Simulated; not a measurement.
## Na_i (void) in ZnSe (F-43m), charge +1

How does the lattice of ZnSe (F-43m) respond to Na_i (void) at charge +1, and which states lie at the filling edge? The model is a cell of 54 host atoms with 1 Na put in.

Program: an electronic-structure code. Level of theory: plane-wave PAW DFT, r2SCAN; relaxation and single points of a defect supercell at fixed charge in a uniform background. Results are calculated unless marked as measured.

**1. The structure**

The cell holds 55 atoms: 27 Zn, 27 Se and 1 Na. Cell: a = 12.017 Å, b = 12.017 Å, c = 12.017 Å, α = 60.0°, β = 60.0°, γ = 60.0°. It derives from ZnSe (space group F-43m). Nearest the centre at fractional (0.167, 0.833, 0.833): Na55 at 0.00 Å, Se36 at 2.45 Å, Se18 at 2.45 Å, Se6 at 2.45 Å, Se14 at 2.45 Å, Zn35 at 2.83 Å, Zn31 at 2.83 Å, Zn23 at 2.83 Å. The cell carries charge +1.

Known beforehand: the electronic dielectric constant, 7.48, and the static one, 10.54, computed on the host (DFPT, PBEsol, on the r2SCAN cell), and a cell off the functional's own equilibrium shifts the ionic part.

The cell's shortest repeat is 12.0 Å.

**2. Relaxing the atoms, r2SCAN**

Random displacements of about 0.05 Å break the site symmetry at the start, so that the relaxation can reach a distorted minimum if there is one. Forces are taken at one point at (¼, ¼, ¼). The cell holds 1 electron fewer than the neutral one, with a uniform background that keeps it neutral on the whole.

Input file qp1.relax/input.yaml:

```yaml
crystal:
  lattice:
    - [0.0, 8.4973275, 8.4973275]
    - [8.4973275, 0.0, 8.4973275]
    - [8.4973275, 8.4973275, 0.0]
  atoms:
    - { symbol: Zn, position: [0.0, 0.0, 0.0] }
    - { symbol: Se, position: [0.08333333, 0.08333333, 0.08333333] }
    - { symbol: Zn, position: [0.0, 0.0, 0.33333333] }
    - { symbol: Se, position: [0.08333333, 0.08333333, 0.41666667] }
    - { symbol: Zn, position: [0.0, 0.0, 0.66666667] }
    - { symbol: Se, position: [0.08333333, 0.08333333, 0.75] }
    - { symbol: Zn, position: [0.0, 0.33333333, 0.0] }
    - { symbol: Se, position: [0.08333333, 0.41666667, 0.08333333] }
    - { symbol: Zn, position: [0.0, 0.33333333, 0.33333333] }
    - { symbol: Se, position: [0.08333333, 0.41666667, 0.41666667] }
    - { symbol: Zn, position: [0.0, 0.33333333, 0.66666667] }
    - { symbol: Se, position: [0.08333333, 0.41666667, 0.75] }
    - { symbol: Zn, position: [0.0, 0.66666667, 0.0] }
    - { symbol: Se, position: [0.08333333, 0.75, 0.08333333] }
    - { symbol: Zn, position: [0.0, 0.66666667, 0.33333333] }
    - { symbol: Se, position: [0.08333333, 0.75, 0.41666667] }
    - { symbol: Zn, position: [0.0, 0.66666667, 0.66666667] }
    - { symbol: Se, position: [0.08333333, 0.75, 0.75] }
    - { symbol: Zn, position: [0.33333333, 0.0, 0.0] }
    - { symbol: Se, position: [0.41666667, 0.08333333, 0.08333333] }
    - { symbol: Zn, position: [0.33333333, 0.0, 0.33333333] }
    - { symbol: Se, position: [0.41666667, 0.08333333, 0.41666667] }
    - { symbol: Zn, position: [0.33333333, 0.0, 0.66666667] }
    - { symbol: Se, position: [0.41666667, 0.08333333, 0.75] }
    - { symbol: Zn, position: [0.33333333, 0.33333333, 0.0] }
    - { symbol: Se, position: [0.41666667, 0.41666667, 0.08333333] }
    - { symbol: Zn, position: [0.33333333, 0.33333333, 0.33333333] }
    - { symbol: Se, position: [0.41666667, 0.41666667, 0.41666667] }
    - { symbol: Zn, position: [0.33333333, 0.33333333, 0.66666667] }
    - { symbol: Se, position: [0.41666667, 0.41666667, 0.75] }
    - { symbol: Zn, position: [0.33333333, 0.66666667, 0.0] }
    - { symbol: Se, position: [0.41666667, 0.75, 0.08333333] }
    - { symbol: Zn, position: [0.33333333, 0.66666667, 0.33333333] }
    - { symbol: Se, position: [0.41666667, 0.75, 0.41666667] }
    - { symbol: Zn, position: [0.33333333, 0.66666667, 0.66666667] }
    - { symbol: Se, position: [0.41666667, 0.75, 0.75] }
    - { symbol: Zn, position: [0.66666667, 0.0, 0.0] }
    - { symbol: Se, position: [0.75, 0.08333333, 0.08333333] }
    - { symbol: Zn, position: [0.66666667, 0.0, 0.33333333] }
    - { symbol: Se, position: [0.75, 0.08333333, 0.41666667] }
    - { symbol: Zn, position: [0.66666667, 0.0, 0.66666667] }
    - { symbol: Se, position: [0.75, 0.08333333, 0.75] }
    - { symbol: Zn, position: [0.66666667, 0.33333333, 0.0] }
    - { symbol: Se, position: [0.75, 0.41666667, 0.08333333] }
    - { symbol: Zn, position: [0.66666667, 0.33333333, 0.33333333] }
    - { symbol: Se, position: [0.75, 0.41666667, 0.41666667] }
    - { symbol: Zn, position: [0.66666667, 0.33333333, 0.66666667] }
    - { symbol: Se, position: [0.75, 0.41666667, 0.75] }
    - { symbol: Zn, position: [0.66666667, 0.66666667, 0.0] }
    - { symbol: Se, position: [0.75, 0.75, 0.08333333] }
    - { symbol: Zn, position: [0.66666667, 0.66666667, 0.33333333] }
    - { symbol: Se, position: [0.75, 0.75, 0.41666667] }
    - { symbol: Zn, position: [0.66666667, 0.66666667, 0.66666667] }
    - { symbol: Se, position: [0.75, 0.75, 0.75] }
    - { symbol: Na, position: [0.166667, 0.833333, 0.833333] }
  host:
    repeats: [3, 3, 3]
    atoms:
      - { symbol: Zn, position: [0.0, 0.0, 0.0] }
      - { symbol: Se, position: [0.25, 0.25, 0.25] }
total_charge: 1
basis:
  ecutwfc: 500
  xc_grid: 2
hamiltonian:
  xc: r2scan
  pseudopotentials: { kind: paw, paw: { folder: soft_1 } }
kpoints:
  mp_grid: { grid: [1, 1, 1], shift: [0.25, 0.25, 0.25] }
scf:
  occupations: { method: fixed }
  max_iter: 80
output:
  forces: true
  charged_corrections:
    epsilon: 7.48
    static_epsilon: 10.54
    defect_position: [0.166667, 0.833333, 0.833333]
relax:
  f_tol: 0.02
  max_steps: 80
  random_displacement: { amplitude: 0.05, seed: 9301 }
checkpoint:
  write: "../qp1.relax.run"
  compress: false
  write_wavefunctions: true
  write_every: 100000
```

The run is started by

```
$ dft run input.yaml --threads 4 --pin off --max-ram 15073MiB --backend cpu --events-out ev --progress --plain --runs-dir out
```

Numbers of over 12 decimals in the logs are rounded to 6 here.

Output:

```text
[... repeated set-up lines and file paths are left out, and long positions are rounded to six places ...]
Engine: dft, aarch64-unknown-linux-gnu
Pseudopotentials: kind: paw
Pseudopotential: Zn, paw, valence charge 12, recommended cutoff 500 eV (meta_gga), soft_1/Zn.paw
Pseudopotential: Se, paw, valence charge 16, recommended cutoff 500 eV (meta_gga), soft_1/Se.paw
Pseudopotential: Na, paw, valence charge 9, recommended cutoff 500 eV (meta_gga), soft_1/Na.paw
Functional definition: r2SCAN
  parameter k0 = 0.174
  parameter k1 = 0.065
  parameter a1 = 4.9479
  exchange = r2scan_x(k0 = k0, k1 = k1, a1 = a1)
  correlation = r2scan_c
Crystal: 55 atoms, lattice volume = 1227.092 Å³
Basis set: ecut = 500 eV, 30923 PW (Γ), exchange–correlation on 180×180×180 points (8 copies of the dense FFT grid, shifted against one another)
Bands: 459, of which v1, the nominal top of the filled ones, is band 382 counted from 1 (381 counted from 0)
Symmetry: 1 space group operations
k-points: 1
Non-local potential: Zn, projectors of the file, l = 0: 2, l = 1: 2, l = 2: 3, l = 3: 1
Non-local potential: Se, projectors of the file, l = 0: 2, l = 1: 2, l = 2: 3, l = 3: 1
Non-local potential: Na, projectors of the file, l = 0: 3, l = 1: 2, l = 2: 1
PAW form: soft (Blöchl's): semilocal exchange-correlation on the pseudo side does not see the compensation charge
PAW frozen core: Zn, regenerated for the run's functional (the file was generated under x = pbe(κ = 0.804, μ = 0.219515), c = pbe(β = 0.066725))
PAW frozen core: Se, regenerated for the run's functional (the file was generated under x = pbe(κ = 0.804, μ = 0.219515), c = pbe(β = 0.066725))
PAW frozen core: Na, regenerated for the run's functional (the file was generated under x = pbe(κ = 0.804, μ = 0.219515), c = pbe(β = 0.066725))
PAW one-centre angular grid: Zn, 590 points (default); XC on 160 Gauss nodes
PAW one-centre angular grid: Se, 590 points (default); XC on 160 Gauss nodes
PAW one-centre angular grid: Na, 302 points (default); XC on 317 of its mesh's 2451 points in the sphere
Initial density: superposition of atomic densities (chi_scale 0.1, normalization cell, long waves kept (reshape's long-wave potential 0.19 eV rms))
Initial wavefunctions: pseudopotential atomic-orbital guess
Functional: x = r2scan, c = r2scan; τ floored in thin density (d = 2e-4 eV/Å³)
SCF iter   1: F=—  HF=-239251.751689 eV  |F-HF|=—  |Δ(HF+E_count)|=         —  Δρ=7.68e-2  dr2=4.45e1  dr2_τ=1.96e-1  ethr=3.10e-3  ⟨swp⟩=4.0  Hψ=1529  notcnv=0  defer=73
preconditioner: auto → Resta (q_TF=auto, 2.521 Å⁻¹)  ε∞=4.3  [insulator: Δε(μ)=1.954 eV  Ē_g=12.840 eV  n_scr=330 (ndim 8)  ℏωp=23.4 eV  f_vac=0.054  ε∞_Penn≈4.3]
SCF iter   2: F=—  HF=-239241.462139 eV  |F-HF|=—  |Δ(HF+E_count)|=    1.03e1  Δρ=1.95e-2  dr2=4.23e0  dr2_τ=8.51e-2  ethr=3.10e-3  ⟨swp⟩=3.0  Hψ=900  notcnv=0  defer=75
SCF iter   3: F=—  HF=-239240.448029 eV  |F-HF|=—  |Δ(HF+E_count)|=    1.01e0  Δρ=1.41e-2  dr2=1.87e0  dr2_τ=1.43e-2  ethr=5.54e-4  ⟨swp⟩=2.0  Hψ=762  notcnv=0  defer=71
SCF iter   4: F=—  HF=-239240.390010 eV  |F-HF|=—  |Δ(HF+E_count)|=   5.80e-2  Δρ=5.24e-3  dr2=2.39e-1  dr2_τ=2.02e-3  ethr=2.45e-4  ⟨swp⟩=2.0  Hψ=758  notcnv=0  defer=75
SCF iter   5: F=—  HF=-239240.465257 eV  |F-HF|=—  |Δ(HF+E_count)|=   7.52e-2  Δρ=1.24e-3  dr2=1.62e-2  dr2_τ=2.62e-4  ethr=3.13e-5  ⟨swp⟩=3.0  Hψ=774  notcnv=0  defer=75
SCF iter   6: F=—  HF=-239240.464179 eV  |F-HF|=—  |Δ(HF+E_count)|=   1.08e-3  Δρ=7.00e-4  dr2=3.57e-3  dr2_τ=4.56e-5  ethr=2.12e-6  ⟨swp⟩=2.0  Hψ=772  notcnv=0  defer=75
SCF iter   7: F=—  HF=-239240.465957 eV  |F-HF|=—  |Δ(HF+E_count)|=   1.78e-3  Δρ=3.86e-4  dr2=1.14e-3  dr2_τ=1.23e-5  ethr=4.68e-7  ⟨swp⟩=2.0  Hψ=812  notcnv=0  defer=75
SCF iter   8: F=—  HF=-239240.465896 eV  |F-HF|=—  |Δ(HF+E_count)|=   6.09e-5  Δρ=1.33e-4  dr2=1.32e-4  dr2_τ=1.85e-6  ethr=1.49e-7  ⟨swp⟩=2.0  Hψ=634  notcnv=0  defer=75
SCF iter   9: F=—  HF=-239240.465861 eV  |F-HF|=—  |Δ(HF+E_count)|=   3.52e-5  Δρ=5.60e-5  dr2=1.75e-5  dr2_τ=1.73e-7  ethr=1.72e-8  ⟨swp⟩=2.0  Hψ=759  notcnv=0  defer=75
SCF iter  10: F=-239240.465876 eV  HF=-239240.465876 eV  |F-HF|=6.32e-7  |Δ(HF+E_count)|=   1.45e-5  Δρ=1.47e-5  dr2=1.13e-6  dr2_τ=2.07e-8  ethr=1.31e-9  ⟨swp⟩=4.0  Hψ=1443  notcnv=0
SCF 1 converged in 10 iterations: F = -239240.465876 eV  dr2 = 1.13e-6
  greatest PAW one-centre occupation: 1.002 electrons in one spin orbital (limit 2), on the Na atom at site 54 (counted from 0), in its partial waves of l = 0
relax step   1: F+E_penalty+E_count = -239240.46587632 eV  Δ(F+E_penalty+E_count) = +0.000e0 eV  max|allowed force component| = 1.331e0 eV/Å  Δτ_max = 0.0000 Å  (10 SCF iters, dr2 threshold 1.00e-5 eV, accepted)
[... the SCF cycles and remarks between the steps are left out from here to the last step ...]
relax step   2: F+E_penalty+E_count = -239241.51674365 eV  Δ(F+E_penalty+E_count) = -1.051e0 eV  max|allowed force component| = 4.313e-1 eV/Å  Δτ_max = 0.1230 Å  (7 SCF iters, dr2 threshold 1.00e-4 eV, accepted)
relax step   3: F+E_penalty+E_count = -239241.63353861 eV  Δ(F+E_penalty+E_count) = -1.168e-1 eV  max|allowed force component| = 5.692e-2 eV/Å  Δτ_max = 0.0617 Å  (7 SCF iters, dr2 threshold 1.16e-5 eV, accepted)
relax step   4: F+E_penalty+E_count = -239241.63252523 eV  Δ(F+E_penalty+E_count) = +1.013e-3 eV  max|allowed force component| = 1.160e-1 eV/Å  Δτ_max = 0.0262 Å  (8 SCF iters, rejected (line search))
SCF iter   1: F=—  HF=-239241.623363 eV  |F-HF|=—  |Δ(HF+E_count)|=         —  Δρ=9.13e-4  dr2=6.19e-3  dr2_τ=1.31e-2  ethr=8.31e-6  ⟨swp⟩=6.0  Hψ=1167  notcnv=0  defer=75
SCF iter   2: F=—  HF=-239241.636360 eV  |F-HF|=—  |Δ(HF+E_count)|=   1.30e-2  Δρ=4.52e-4  dr2=9.77e-4  dr2_τ=3.09e-5  ethr=8.10e-7  ⟨swp⟩=3.0  Hψ=895  notcnv=0  defer=75
SCF iter   3: F=—  HF=-239241.636403 eV  |F-HF|=—  |Δ(HF+E_count)|=   4.33e-5  Δρ=1.32e-4  dr2=1.01e-4  dr2_τ=3.09e-6  ethr=1.28e-7  ⟨swp⟩=2.0  Hψ=768  notcnv=0  defer=75
SCF iter   4: F=—  HF=-239241.636433 eV  |F-HF|=—  |Δ(HF+E_count)|=   2.97e-5  Δρ=4.79e-5  dr2=1.92e-5  dr2_τ=2.40e-7  ethr=1.32e-8  ⟨swp⟩=2.0  Hψ=773  notcnv=0  defer=68
SCF iter   5: F=—  HF=-239241.637115 eV  |F-HF|=—  |Δ(HF+E_count)|=   6.82e-4  Δρ=1.81e-5  dr2=4.53e-6  dr2_τ=6.02e-8  ethr=2.51e-9  ⟨swp⟩=2.0  Hψ=772  notcnv=0  defer=68
SCF iter   6: F=—  HF=-239241.637115 eV  |F-HF|=—  |Δ(HF+E_count)|=   1.09e-7  Δρ=5.58e-6  dr2=6.44e-7  dr2_τ=6.26e-9  ethr=5.92e-10  ⟨swp⟩=2.0  Hψ=772  notcnv=0  defer=68
SCF iter   7: F=—  HF=-239241.637115 eV  |F-HF|=—  |Δ(HF+E_count)|=   1.01e-7  Δρ=2.76e-6  dr2=1.11e-7  dr2_τ=1.10e-9  ethr=8.42e-11  ⟨swp⟩=2.0  Hψ=772  notcnv=0  defer=68
SCF iter   8: F=-239241.637115 eV  HF=-239241.637115 eV  |F-HF|=9.31e-10  |Δ(HF+E_count)|=   2.56e-8  Δρ=4.70e-7  dr2=2.40e-9  dr2_τ=5.06e-11  ethr=1.31e-11  ⟨swp⟩=4.0  Hψ=1378  notcnv=0
SCF 5 converged in 8 iterations: F = -239241.637115 eV  dr2 = 2.40e-9
relax step   5: F+E_penalty+E_count = -239241.63711542 eV  Δ(F+E_penalty+E_count) = -3.577e-3 eV  max|allowed force component| = 1.241e-2 eV/Å  Δτ_max = 0.0119 Å  (8 SCF iters, accepted)
NSCF: frozen V_eff on 1 k-points
the search or the solves at the SCF's close seem to have found levels that the self-consistency loop had missed (the run counts 2). By its estimate they hold under 1e-12 electrons; where the run keeps them, the occupations were computed again with them
iter 1 solved again at ethr=1.00e-12 eV; its pass at ethr=3.10e-3 eV (dr2=2.46e-9 eV) is discarded
SCF iter   1: F=—  HF=-239241.637115 eV  |F-HF|=—  |Δ(HF+E_count)|=         —  Δρ=4.71e-7  dr2=2.41e-9  dr2_τ=5.07e-11  ethr=1.00e-12  ⟨swp⟩=2.0  Hψ=1517  notcnv=0
SCF iter   2: F=-239241.637115 eV  HF=-239241.637115 eV  |F-HF|=7.57e-10  |Δ(HF+E_count)|=   1.08e-9  Δρ=2.78e-7  dr2=1.02e-9  dr2_τ=1.04e-11  ethr=1.00e-12  ⟨swp⟩=3.0  Hψ=957  notcnv=0
SCF 6 converged in 2 iterations: F = -239241.637115 eV  dr2 = 1.02e-9
NSCF: frozen V_eff on 1 k-points
the band table was solved once a step of the walk had ended and its energy, with any forces and stress, was formed, with the checks that follow a solve (1192 applications of the Hamiltonian). They found nothing against the state; [...]
SCF converged after 2 iterations
Free energy (F): -239241.637115 eV
Harris-Foulkes:  -239241.637115 eV  (|F-HF|=7.57e-10)
Internal energy: -239241.637115 eV  (E = F + TS)
E sigma→0 (E₀):  -239241.637115 eV
Fermi energy:    6.327186 eV
--- Per-component energies (eV) ---
  E_band       = -11048.360173
  E_kinetic    = 7063.216157
  E_local      = -131756.045241  (includes V_loc(G=0)·N_el)
  E_nonlocal   = 13038.678406
  E_hartree    = 60878.633939
  E_xc         = -4098.239709
  E_vxc        = -4051.034989  (∫ρ·V_xc dr)
  E_paw        = -109870.983699  (= ΣΔE_a)
  E_vpaw       = -17303.463896  (= ΣTr[D̂ρ^β])
  E_aug_tail   = 0.001859  (compensation charges beyond the density's cutoff)
  E_vtau       = 203.018259  (kinetic-family band-sum trace: ∫τ·v_τ [+ j·A + Jᵃ·Aᵃ] dr)
  E_ewald      = -74444.293386
  E_core_change = -52.605443  (= ΣΔE_core)
  E_smearing   = -0.000000  (= −TS)
  E_closure    = -0.000000  (closes the sum)
  E_deformation_potential = 12.441112  (in the stress; not in F)
  Σ components = -239241.637115   (vs F -239241.637115, Δ=0.00e0)
--- Forces (eV/Å), atoms counted from 1 ---
  atom   1  Zn     0.00076770    -0.00170811    -0.00295176
  atom   2  Se    -0.00267166     0.00046450     0.00331303
  [... 2 atoms left out ...]
  atom   5  Zn     0.00005573    -0.00053558    -0.00030723
  atom   6  Se     0.00536671    -0.00669932     0.00560973
  [... 6 atoms left out ...]
  atom  13  Zn     0.00360246     0.00043111    -0.00394443
  atom  14  Se     0.00748961     0.00448966    -0.00546134
  [... 3 atoms left out ...]
  atom  18  Se    -0.00080664    -0.00299642     0.00086423
  [... 4 atoms left out ...]
  atom  23  Zn     0.00052164    -0.00334507    -0.00291916
  [... 7 atoms left out ...]
  atom  31  Zn     0.00140848    -0.00014011    -0.00302411
  [... 3 atoms left out ...]
  atom  35  Zn     0.00206823    -0.00287435    -0.00326499
  atom  36  Se    -0.00530595     0.00235436     0.00471429
  [... 18 atoms left out ...]
  atom  55  Na    -0.00742306    -0.00015146     0.00005077
  max |Σ_I F_I| component: 6.65e-4 eV/Å
--- Charged-cell corrections in eV (Makov–Payne, q = +1.000 e, ε = 10.540) ---
  F (periodic)     = -239241.637115  (uncorrected; the corrections below are reported, never added to it)
  E_corr1          = +0.184287  (monopole, q²α_M/2εL)
  F Makov-Payne    = -239241.452828  (F + E_corr1; no measured alignment; for a localised charge, not one spread in a band: unchecked)
  no potential alignment in this run, which stands beside a crystal: run the host's input off dft write-host-input, and read the two finished runs by dft place-levels (neither reads a slab, a wire or a sheet, whose cell leaves a vacuum)
--- Band table (eV) ---
  k-point 0: bands = ["-47.2576", "-41.2525", "-41.2506", "-41.2504", [... 451 left out ...] "14.4590", "14.5956", "14.5960", "14.6086"]
--- Relaxed structure (5 steps of the walk, 4 accepted, 0 SCFs on fresh bases) ---
  F+E_penalty+E_count = -239241.63711542 eV   max|allowed force component| = 1.241e-2 eV/Å
  atoms:
    - { symbol: Zn, position: [-0.006850, 0.006764, 0.006880] }
    - { symbol: Se, position: [0.083568, 0.084162, 0.084376] }
    [... 2 atoms left out ...]
    - { symbol: Zn, position: [-0.006488, 0.006791, 0.660751] }
    - { symbol: Se, position: [0.079438, 0.093572, 0.746527] }
    [... 6 atoms left out ...]
    - { symbol: Zn, position: [-0.006383, 0.660591, 0.006761] }
    - { symbol: Se, position: [0.079445, 0.746346, 0.093655] }
    [... 3 atoms left out ...]
    - { symbol: Se, position: [0.079362, 0.746235, 0.746396] }
    [... 4 atoms left out ...]
    - { symbol: Zn, position: [0.339932, 0.006726, 0.660254] }
    [... 7 atoms left out ...]
    - { symbol: Zn, position: [0.339880, 0.660114, 0.006846] }
    [... 3 atoms left out ...]
    - { symbol: Zn, position: [0.340034, 0.660549, 0.660638] }
    - { symbol: Se, position: [0.426697, 0.746368, 0.746548] }
    [... 18 atoms left out ...]
    - { symbol: Na, position: [0.166428, 0.833442, 0.833510] }
```

The job ended after 5.9 min (4 threads of Arm Neoverse V1, shared host; peak memory 4.5 GiB; 23 min of CPU time).

Relaxation path:

```
step  energy less that of the first step (eV)  largest force component (eV/Å)
   1                                   0.0000                          1.3312
   2                                  -1.0509                          0.4313
   3                                  -1.1677                          0.0569
   4                                  -1.1666                          0.1160
   5                                  -1.1712                          0.0124
```

Relaxation step 4 was tried and not accepted.

The atoms that moved most (Å, from the sites as typed, ahead of the random displacement, the mean shift of all atoms taken out):

```
atom      dx      dy      dz  length
Zn23   0.002   0.004   0.117   0.117
Zn31   0.002   0.116   0.004   0.116
 Zn1   0.115   0.002   0.003   0.115
Se18  -0.064  -0.062  -0.062   0.109
Zn53  -0.061   0.063   0.064   0.109
Zn11   0.062  -0.060   0.062   0.106
Zn15   0.061   0.062  -0.060   0.105
Zn35  -0.104   0.008   0.009   0.105
```

The largest force component ends at 0.0124 eV/Å, within the tolerance of 0.02 eV/Å. The energy fell by 1.17 eV, counted from the randomly displaced start.

Neighbours of Na55 at the end:

```
atom  distance (Å)
 Se6         2.552
Se14         2.553
Se36         2.554
Se18         2.565
Zn13         2.937
 Zn5         2.937
Zn35         2.938
 Zn1         2.946
Zn23         2.947
Zn31         2.947
```

[end of part 1 of 2]

[Logs are printed without paths, hosts, clocks, repeated set-up lines and the standing remarks that a program may print on its own settings, such as how far it seeks lower states.]

[Hosts, paths, dates, database ids (printed as entryN), source tags and the programs' standing remarks are cut or masked in the printed files.]

[A defect's name tells the site on which it was built; relaxed atoms can leave that site.]

[For some hosts the program warned that the k-mesh of the response run may be too coarse for force constants and the static dielectric constant; such warnings are not shown here.]
